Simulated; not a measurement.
# The hydrogen interstitial H_i (bond centre, by F) in ScF3 (Pm-3m) at charge +1

Wanted: the geometry of H_i (bond centre, by F) at charge +1 in ScF3 (Pm-3m), and the states that it brings. We take a cell of 108 host atoms with 1 H put in.

Main program and level: unnamed code; plane-wave PAW DFT, LDA; relaxation and single points of a defect supercell at fixed charge in a uniform background.

### Step 1. Set-up

The cell holds 109 atoms: 27 Sc, 81 F and 1 H. Its edges and angles: a = 11.919 Å, b = 11.919 Å, c = 11.919 Å, α = 90.0°, β = 90.0°, γ = 90.0°. It derives from ScF3 (space group Pm-3m). Nearest the centre at fractional (0.334, 0.666, 0.417): H109 at 0.00 Å, F55 at 0.99 Å, Sc65 at 0.99 Å, F20 at 2.22 Å, F62 at 2.22 Å, F32 at 2.22 Å, F26 at 2.22 Å, Sc69 at 2.98 Å. The cell carries charge +1.

Known beforehand: the electronic dielectric constant, 2.25, and the static one, 8.33, from a response run on this crystal (DFPT, PBEsol) at that run's own cell.

The cell's shortest repeat is 11.9 Å.

### Step 2. Relaxation, LDA

Each atom starts 0.05 Å or so off its site in a random direction: a symmetric start keeps its symmetry, and would miss off-centre moves and Jahn–Teller distortions. Forces are taken at the zone centre alone. The cell holds 1 electron fewer than the neutral one, with a uniform background that keeps it neutral on the whole.

qp1.relax_smeared/input.yaml reads:

```yaml
crystal:
  lattice:
    - [2.80940476, 1.62201061, 2.29387232]
    - [-2.80940476, 1.62201061, 2.29387232]
    - [0.0, -3.24402117, 2.29387236]
  atoms:
    - { symbol: Sc, position: [0.0, 0.0, 0.0] }
    - { symbol: F, position: [0.5, 3.51e-06, 0.99999649] }
    - { symbol: F, position: [3.51e-06, 0.99999649, 0.5] }
    - { symbol: F, position: [0.99999649, 0.5, 3.51e-06] }
  supercell: [3, 3, 3]
  defects:
    - { interstitial: { symbol: H, position: [0.333655, 0.666345, 0.416667] } }
total_charge: 1
basis:
  ecutwfc: 420
  xc_grid: 2
hamiltonian:
  xc: lda
kpoints:
  mp_grid: { grid: [1, 1, 1] }
scf:
  occupations: { method: fermi_dirac, width: 0.01 }
  max_iter: 100
output:
  forces: true
  charged_corrections: { epsilon: 2.25, static_epsilon: 8.33 }
relax:
  f_tol: 0.01
  max_steps: 80
  random_displacement: { amplitude: 0.05, seed: 7 }
checkpoint:
  write: "../qp1.relax_smeared.run"
  compress: false
  write_wavefunctions: true
  write_every: 100000
```

Run with:

```console
$ dft run input.yaml --threads 4 --pin off --max-ram 7536MiB --backend cpu --events-out ev --progress --plain --runs-dir out
```

Numbers of over 12 decimals in the logs are rounded to 6 here.

Output:

```text
[... repeated set-up lines and file paths are left out, and long positions are rounded to six places ...]
Warning: crystal.lattice misses the space group found at crystal.symmetry.tolerance 1.0e-5 in a digit that the deck types, which is why this is a warning: making the lattice exact moves one of its numbers by a whole unit of that number's last typed decimal, [...]
Engine: dft, aarch64-unknown-linux-gnu
Pseudopotentials: kind: paw
Pseudopotential: Sc, paw, valence charge 11, recommended cutoff 420 eV (normal), Sc.paw
Pseudopotential: F, paw, valence charge 7, recommended cutoff 420 eV (normal), F.paw
Pseudopotential: H, paw, valence charge 1, recommended cutoff 420 eV (normal), H.paw
Functional definition: SPW92
  exchange = slater_x
  correlation = pw_c
Crystal: 109 atoms, lattice volume = 1693.372 Å³
Basis set: ecut = 420 eV, 33059 PW (Γ), exchange–correlation on 160×160×160 points (8 copies of the dense FFT grid, shifted against one another)
Bands: 541, of which v1, the nominal top of the filled ones, is band 432 counted from 1 (431 counted from 0)
Symmetry: 1 space group operations
k-points: 1
Non-local potential: Sc, projectors of the file, l = 0: 3, l = 1: 2, l = 2: 3, l = 3: 1
Non-local potential: F, projectors of the file, l = 0: 2, l = 1: 2, l = 2: 1
Non-local potential: H, projectors of the file, l = 0: 2, l = 1: 1
PAW form: soft (Blöchl's): semilocal exchange-correlation on the pseudo side does not see the compensation charge
PAW frozen core: Sc, regenerated for the run's functional, and the local potential with it (the file was generated under x = pbe(κ = 0.804, μ = 0.219515), c = pbe(β = 0.066725))
PAW frozen core: F, regenerated for the run's functional, and the local potential with it (the file was generated under x = pbe(κ = 0.804, μ = 0.219515), c = pbe(β = 0.066725))
PAW one-centre angular grid: Sc, 590 points (default); XC on 64 Gauss nodes
PAW one-centre angular grid: F, 110 points (default); XC on 64 Gauss nodes
PAW one-centre angular grid: H, 110 points (default); XC on 64 Gauss nodes
Initial density: superposition of atomic densities (neutral atoms scaled as one to the charged cell's electrons: chi_scale 0, normalization atom), corrected by the library's trained network
Initial wavefunctions: pseudopotential atomic-orbital guess
Functional: x = slater, c = lda
SCF iter   1: F=—  HF=-120903.325839 eV  |F-HF|=—  |Δ(HF+E_count)|=         —  Δρ=1.92e-2  dr2=5.74e0  ethr=1.77e-3  ⟨swp⟩=5.0  Hψ=1939  notcnv=0  defer=27
preconditioner: auto → Resta (q_TF=auto, 2.439 Å⁻¹)  ε∞=3.3  [insulator: Δε(μ)=4.095 eV  Ē_g=16.973 eV  σ=0.010 eV  W_gap=1.00  n_scr=436 (ndim 8)  ℏωp=25.7 eV  f_vac=0.287  D(μ)=0.00/eV (n_scr^D=0)  ε∞_Penn≈3.3]
SCF iter   2: F=—  HF=-120901.835104 eV  |F-HF|=—  |Δ(HF+E_count)|=    1.49e0  Δρ=7.35e-3  dr2=8.13e-1  ethr=6.64e-4  ⟨swp⟩=3.0  Hψ=1036  notcnv=0  defer=105
SCF iter   3: F=—  HF=-120901.646090 eV  |F-HF|=—  |Δ(HF+E_count)|=   1.89e-1  Δρ=3.20e-3  dr2=2.60e-1  ethr=9.41e-5  ⟨swp⟩=3.0  Hψ=1063  notcnv=0  defer=105
SCF iter   4: F=—  HF=-120901.566501 eV  |F-HF|=—  |Δ(HF+E_count)|=   7.96e-2  Δρ=1.51e-3  dr2=4.49e-2  ethr=3.00e-5  ⟨swp⟩=3.0  Hψ=876  notcnv=0  defer=105
SCF iter   5: F=—  HF=-120901.554209 eV  |F-HF|=—  |Δ(HF+E_count)|=   1.23e-2  Δρ=6.99e-4  dr2=1.09e-2  ethr=5.19e-6  ⟨swp⟩=3.0  Hψ=1036  notcnv=0  defer=105
SCF iter   6: F=—  HF=-120901.551095 eV  |F-HF|=—  |Δ(HF+E_count)|=   3.11e-3  Δρ=2.50e-4  dr2=1.31e-3  ethr=1.26e-6  ⟨swp⟩=2.0  Hψ=845  notcnv=0  defer=105
SCF iter   7: F=—  HF=-120901.550676 eV  |F-HF|=—  |Δ(HF+E_count)|=   4.19e-4  Δρ=7.79e-5  dr2=1.15e-4  ethr=1.52e-7  ⟨swp⟩=2.0  Hψ=871  notcnv=0  defer=105
SCF iter   8: F=—  HF=-120901.550709 eV  |F-HF|=—  |Δ(HF+E_count)|=   3.29e-5  Δρ=5.94e-5  dr2=4.37e-5  ethr=1.33e-8  ⟨swp⟩=3.0  Hψ=844  notcnv=0  defer=105
SCF iter   9: F=—  HF=-120901.550708 eV  |F-HF|=—  |Δ(HF+E_count)|=   1.08e-6  Δρ=1.57e-5  dr2=3.87e-6  ethr=5.06e-9  ⟨swp⟩=3.0  Hψ=830  notcnv=0  defer=105
SCF iter  10: F=-120901.550710 eV  HF=-120901.550710 eV  |F-HF|=1.02e-7  |Δ(HF+E_count)|=   2.65e-6  Δρ=7.50e-6  dr2=7.78e-7  ethr=2.89e-10  ⟨swp⟩=4.0  Hψ=1397  notcnv=0
SCF 1 converged in 10 iterations: F = -120901.550710 eV  dr2 = 7.78e-7
  greatest PAW one-centre occupation: 1.003 electrons in one spin orbital (limit 2), on the Sc atom at site 64 (counted from 0), in its partial waves of l = 1
relax step   1: F+E_penalty+E_count = -120901.55071043 eV  Δ(F+E_penalty+E_count) = +0.000e0 eV  max|allowed force component| = 3.996e1 eV/Å  Δτ_max = 0.0000 Å  (10 SCF iters, dr2 threshold 2.50e-6 eV, accepted)
[... the SCF cycles and remarks between the steps are left out from here to the last step ...]
relax step   2: F+E_penalty+E_count = -120910.63953567 eV  Δ(F+E_penalty+E_count) = -9.089e0 eV  max|allowed force component| = 1.596e1 eV/Å  Δτ_max = 0.1298 Å  (7 SCF iters, dr2 threshold 1.00e-4 eV, accepted)
relax step   3: F+E_penalty+E_count = -120914.19727833 eV  Δ(F+E_penalty+E_count) = -3.558e0 eV  max|allowed force component| = 6.143e0 eV/Å  Δτ_max = 0.1497 Å  (6 SCF iters, dr2 threshold 1.00e-4 eV, accepted)
relax step   4: F+E_penalty+E_count = -120915.65196979 eV  Δ(F+E_penalty+E_count) = -1.455e0 eV  max|allowed force component| = 1.377e0 eV/Å  Δτ_max = 0.1620 Å  (6 SCF iters, dr2 threshold 1.00e-4 eV, accepted)
relax step   5: F+E_penalty+E_count = -120916.07084060 eV  Δ(F+E_penalty+E_count) = -4.189e-1 eV  max|allowed force component| = 2.211e0 eV/Å  Δτ_max = 0.2000 Å  (5 SCF iters, dr2 threshold 1.00e-4 eV, accepted)
relax step   6: F+E_penalty+E_count = -120916.54140346 eV  Δ(F+E_penalty+E_count) = -4.706e-1 eV  max|allowed force component| = 2.259e0 eV/Å  Δτ_max = 0.1947 Å  (5 SCF iters, dr2 threshold 1.00e-4 eV, accepted)
relax step   7: F+E_penalty+E_count = -120917.18284919 eV  Δ(F+E_penalty+E_count) = -6.414e-1 eV  max|allowed force component| = 1.905e0 eV/Å  Δτ_max = 0.1961 Å  (5 SCF iters, dr2 threshold 1.00e-4 eV, accepted)
relax step   8: F+E_penalty+E_count = -120917.80994367 eV  Δ(F+E_penalty+E_count) = -6.271e-1 eV  max|allowed force component| = 1.885e0 eV/Å  Δτ_max = 0.1953 Å  (5 SCF iters, dr2 threshold 1.00e-4 eV, accepted)
relax step   9: F+E_penalty+E_count = -120918.28254405 eV  Δ(F+E_penalty+E_count) = -4.726e-1 eV  max|allowed force component| = 1.148e0 eV/Å  Δτ_max = 0.1952 Å  (5 SCF iters, dr2 threshold 1.00e-4 eV, accepted)
relax step  10: F+E_penalty+E_count = -120918.55103750 eV  Δ(F+E_penalty+E_count) = -2.685e-1 eV  max|allowed force component| = 5.809e-1 eV/Å  Δτ_max = 0.2000 Å  (5 SCF iters, dr2 threshold 1.00e-4 eV, accepted)
relax step  11: F+E_penalty+E_count = -120918.68554206 eV  Δ(F+E_penalty+E_count) = -1.345e-1 eV  max|allowed force component| = 2.364e-1 eV/Å  Δτ_max = 0.1998 Å  (5 SCF iters, dr2 threshold 8.63e-5 eV, accepted)
relax step  12: F+E_penalty+E_count = -120918.71967876 eV  Δ(F+E_penalty+E_count) = -3.414e-2 eV  max|allowed force component| = 5.156e-2 eV/Å  Δτ_max = 0.1005 Å  (6 SCF iters, dr2 threshold 9.26e-6 eV, accepted)
relax step  13: F+E_penalty+E_count = -120918.72227846 eV  Δ(F+E_penalty+E_count) = -2.600e-3 eV  max|allowed force component| = 3.052e-2 eV/Å  Δτ_max = 0.0310 Å  (7 SCF iters, dr2 threshold 1.66e-7 eV, accepted)
relax step  14: F+E_penalty+E_count = -120918.72265035 eV  Δ(F+E_penalty+E_count) = -3.719e-4 eV  max|allowed force component| = 1.037e-2 eV/Å  Δτ_max = 0.0048 Å  (6 SCF iters, accepted)
SCF iter   1: F=—  HF=-120918.722995 eV  |F-HF|=—  |Δ(HF+E_count)|=         —  Δρ=4.09e-4  dr2=6.97e-4  ethr=2.04e-6  ⟨swp⟩=5.0  Hψ=1537  notcnv=0  defer=99
SCF iter   2: F=—  HF=-120918.722889 eV  |F-HF|=—  |Δ(HF+E_count)|=   1.06e-4  Δρ=2.02e-4  dr2=1.58e-4  ethr=8.06e-8  ⟨swp⟩=2.0  Hψ=767  notcnv=0  defer=99
SCF iter   3: F=—  HF=-120918.722906 eV  |F-HF|=—  |Δ(HF+E_count)|=   1.70e-5  Δρ=3.64e-5  dr2=1.23e-5  ethr=1.82e-8  ⟨swp⟩=3.0  Hψ=822  notcnv=0  defer=99
SCF iter   4: F=—  HF=-120918.722724 eV  |F-HF|=—  |Δ(HF+E_count)|=   1.82e-4  Δρ=1.41e-5  dr2=2.21e-6  ethr=1.43e-9  ⟨swp⟩=3.0  Hψ=901  notcnv=0  defer=99
SCF iter   5: F=—  HF=-120918.722723 eV  |F-HF|=—  |Δ(HF+E_count)|=   2.35e-7  Δρ=3.02e-6  dr2=1.73e-7  ethr=2.56e-10  ⟨swp⟩=3.0  Hψ=840  notcnv=0  defer=99
SCF iter   6: F=-120918.722723 eV  HF=-120918.722723 eV  |F-HF|=8.38e-9  |Δ(HF+E_count)|=   4.15e-8  Δρ=1.54e-6  dr2=3.15e-8  ethr=1.16e-11  ⟨swp⟩=4.0  Hψ=1540  notcnv=0
SCF 15 converged in 6 iterations: F = -120918.722723 eV  dr2 = 3.15e-8
relax step  15: F+E_penalty+E_count = -120918.72272337 eV  Δ(F+E_penalty+E_count) = -7.302e-5 eV  max|allowed force component| = 5.340e-3 eV/Å  Δτ_max = 0.0110 Å  (6 SCF iters, accepted)
NSCF: frozen V_eff on 1 k-points
the band table was solved once a step of the walk had ended and its energy, with any forces and stress, was formed, with the checks that follow a solve (1805 applications of the Hamiltonian). They found nothing against the state; [...]
SCF converged after 6 iterations
Free energy (F): -120918.722723 eV
Harris-Foulkes:  -120918.722723 eV  (|F-HF|=8.38e-9)
Internal energy: -120918.722723 eV  (E = F + TS)
E sigma→0 (E₀):  -120918.722723 eV
Fermi energy:    2.713723 eV
--- Per-component energies (eV) ---
  E_band       = -10523.678475
  E_kinetic    = 23720.536094
  E_local      = -90284.394950  (includes V_loc(G=0)·N_el)
  E_nonlocal   = 8307.139622
  E_hartree    = 33964.021200
  E_xc         = -9126.562090
  E_vxc        = -11681.698477  (∫ρ·V_xc dr)
  E_paw        = -39713.933134  (= ΣΔE_a)
  E_vpaw       = -8513.467902  (= ΣTr[D̂ρ^β])
  E_aug_tail   = 0.163689  (compensation charges beyond the density's cutoff)
  E_ewald      = -47803.099457
  E_core_change = 17.406304  (= ΣΔE_core)
  E_smearing   = -0.000000  (= −TS)
  E_closure    = -0.000000  (closes the sum)
  E_deformation_potential = 10.950505  (in the stress; not in F)
  Σ components = -120918.722723   (vs F -120918.722723, Δ=0.00e0)
--- Forces (eV/Å), atoms counted from 1 ---
  atom   1  Sc    -0.00028174     0.00029396    -0.00015069
  atom   2  F      0.00061180    -0.00043445    -0.00023130
  [... 17 atoms left out ...]
  atom  20  F     -0.00061641    -0.00180329     0.00146125
  [... 5 atoms left out ...]
  atom  26  F      0.00244678     0.00054561     0.00211286
  [... 5 atoms left out ...]
  atom  32  F     -0.00032526    -0.00178163    -0.00091312
  [... 18 atoms left out ...]
  atom  51  F      0.00050577     0.00101247     0.00038009
  [... 3 atoms left out ...]
  atom  55  F      0.00225640     0.00274425     0.00533951
  [... 6 atoms left out ...]
  atom  62  F     -0.00106339     0.00019847    -0.00364517
  [... 2 atoms left out ...]
  atom  65  Sc    -0.00190415     0.00267528    -0.00474460
  atom  66  F      0.00105072     0.00252533    -0.00061913
  [... 2 atoms left out ...]
  atom  69  Sc    -0.00339555    -0.00112380    -0.00153106
  [... 39 atoms left out ...]
  atom 109  H      0.00195274    -0.00161255     0.00301193
  max |Σ_I F_I| component: 4.14e-5 eV/Å
--- Charged-cell corrections in eV (Makov–Payne, q = +1.000 e, ε = 8.330) ---
  F (periodic)     = -120918.722723  (uncorrected; the corrections below are reported, never added to it)
  E_corr1          = +0.205746  (monopole, q²α_M/2εL)
  F Makov-Payne    = -120918.516978  (F + E_corr1; no measured alignment; for a localised charge, not one spread in a band: unchecked)
  no potential alignment in this run, which stands beside a crystal: run the host's input off dft write-host-input, and read the two finished runs by dft place-levels (neither reads a slab, a wire or a sheet, whose cell leaves a vacuum)
--- Band table (eV) ---
  k-point 0: bands = ["-46.3366", "-45.8541", "-45.8502", "-45.6570", [... 533 left out ...] "8.5620", "8.6062", "8.6111", "8.8433"]
--- Relaxed structure (15 steps of the walk, 15 accepted, 0 SCFs on fresh bases) ---
  F+E_penalty+E_count = -120918.72272337 eV   max|allowed force component| = 5.340e-3 eV/Å
  atoms:
    - { symbol: Sc, position: [-0.001098, -0.000109, -0.000401] }
    - { symbol: F, position: [0.165244, -0.004309, 0.332591] }
    [... 17 atoms left out ...]
    - { symbol: F, position: [0.332817, 0.503824, 0.333171] }
    [... 5 atoms left out ...]
    - { symbol: F, position: [0.161870, 0.666543, 0.346572] }
    [... 5 atoms left out ...]
    - { symbol: F, position: [0.332969, 0.829093, 0.333583] }
    [... 18 atoms left out ...]
    - { symbol: F, position: [0.346580, 0.666615, 0.162687] }
    [... 3 atoms left out ...]
    - { symbol: F, position: [0.363951, 0.666050, 0.495275] }
    [... 6 atoms left out ...]
    - { symbol: F, position: [0.494416, 0.666431, 0.365409] }
    [... 2 atoms left out ...]
    - { symbol: Sc, position: [0.318392, 0.666486, 0.319094] }
    - { symbol: F, position: [0.500278, 0.666441, 0.667743] }
    [... 2 atoms left out ...]
    - { symbol: Sc, position: [0.333568, 0.666411, 0.669412] }
    [... 39 atoms left out ...]
    - { symbol: H, position: [0.450058, 0.666202, 0.451286] }
```

Wall time 5.6 min (4 threads of Arm Neoverse V1, shared host); peak memory 2.7 GiB.

Step by step:

```csv
step,energy less that of the first step (eV),largest force component (eV/Å)
1,0.0000,39.9625
2,-9.0888,15.9575
3,-12.6466,6.1427
4,-14.1013,1.3770
5,-14.5201,2.2110
6,-14.9907,2.2587
7,-15.6321,1.9053
8,-16.2592,1.8848
9,-16.7318,1.1484
10,-17.0003,0.5809
11,-17.1348,0.2364
12,-17.1690,0.0516
13,-17.1716,0.0305
14,-17.1719,0.0104
15,-17.1720,0.0053
```

The atoms that moved most (Å, from the sites as typed, ahead of the random displacement, the mean shift of all atoms taken out):

```csv
atom,dx,dy,dz,length
H109,0.979,0.230,1.038,1.446
F62,-0.048,-0.339,0.181,0.387
F55,0.260,0.194,0.174,0.368
F87,-0.197,-0.149,-0.135,0.282
F30,0.026,0.239,-0.138,0.277
Sc65,-0.128,0.067,-0.202,0.248
F26,-0.042,-0.151,0.057,0.167
F51,0.109,0.105,0.063,0.164
```

The largest force component ends at 0.0053 eV/Å, within the tolerance of 0.01 eV/Å. The energy fell by 17.17 eV, counted from the randomly displaced start.

Neighbours of H109 at the end:

```csv
atom,distance (Å)
F62,1.152
F55,1.153
Sc65,2.224
F66,2.649
F91,2.654
F20,2.771
F32,2.772
Sc69,2.947
Sc101,2.952
```

Among the atoms that came to bonding distance: F62–H109 1.15 Å (from 2.22).

(Continued in part 2 of 2.)

[Logs are printed without paths, hosts, clocks, repeated set-up lines and the standing remarks that a program may print on its own settings, such as how far it seeks lower states.]

[Hosts, paths, dates, database ids (printed as entryN), source tags and the programs' standing remarks are cut or masked in the printed files.]

[A defect's name tells the site on which it was built; relaxed atoms can leave that site.]

[For some hosts the program warned that the k-mesh of the response run may be too coarse for force constants and the static dielectric constant; such warnings are not shown here.]
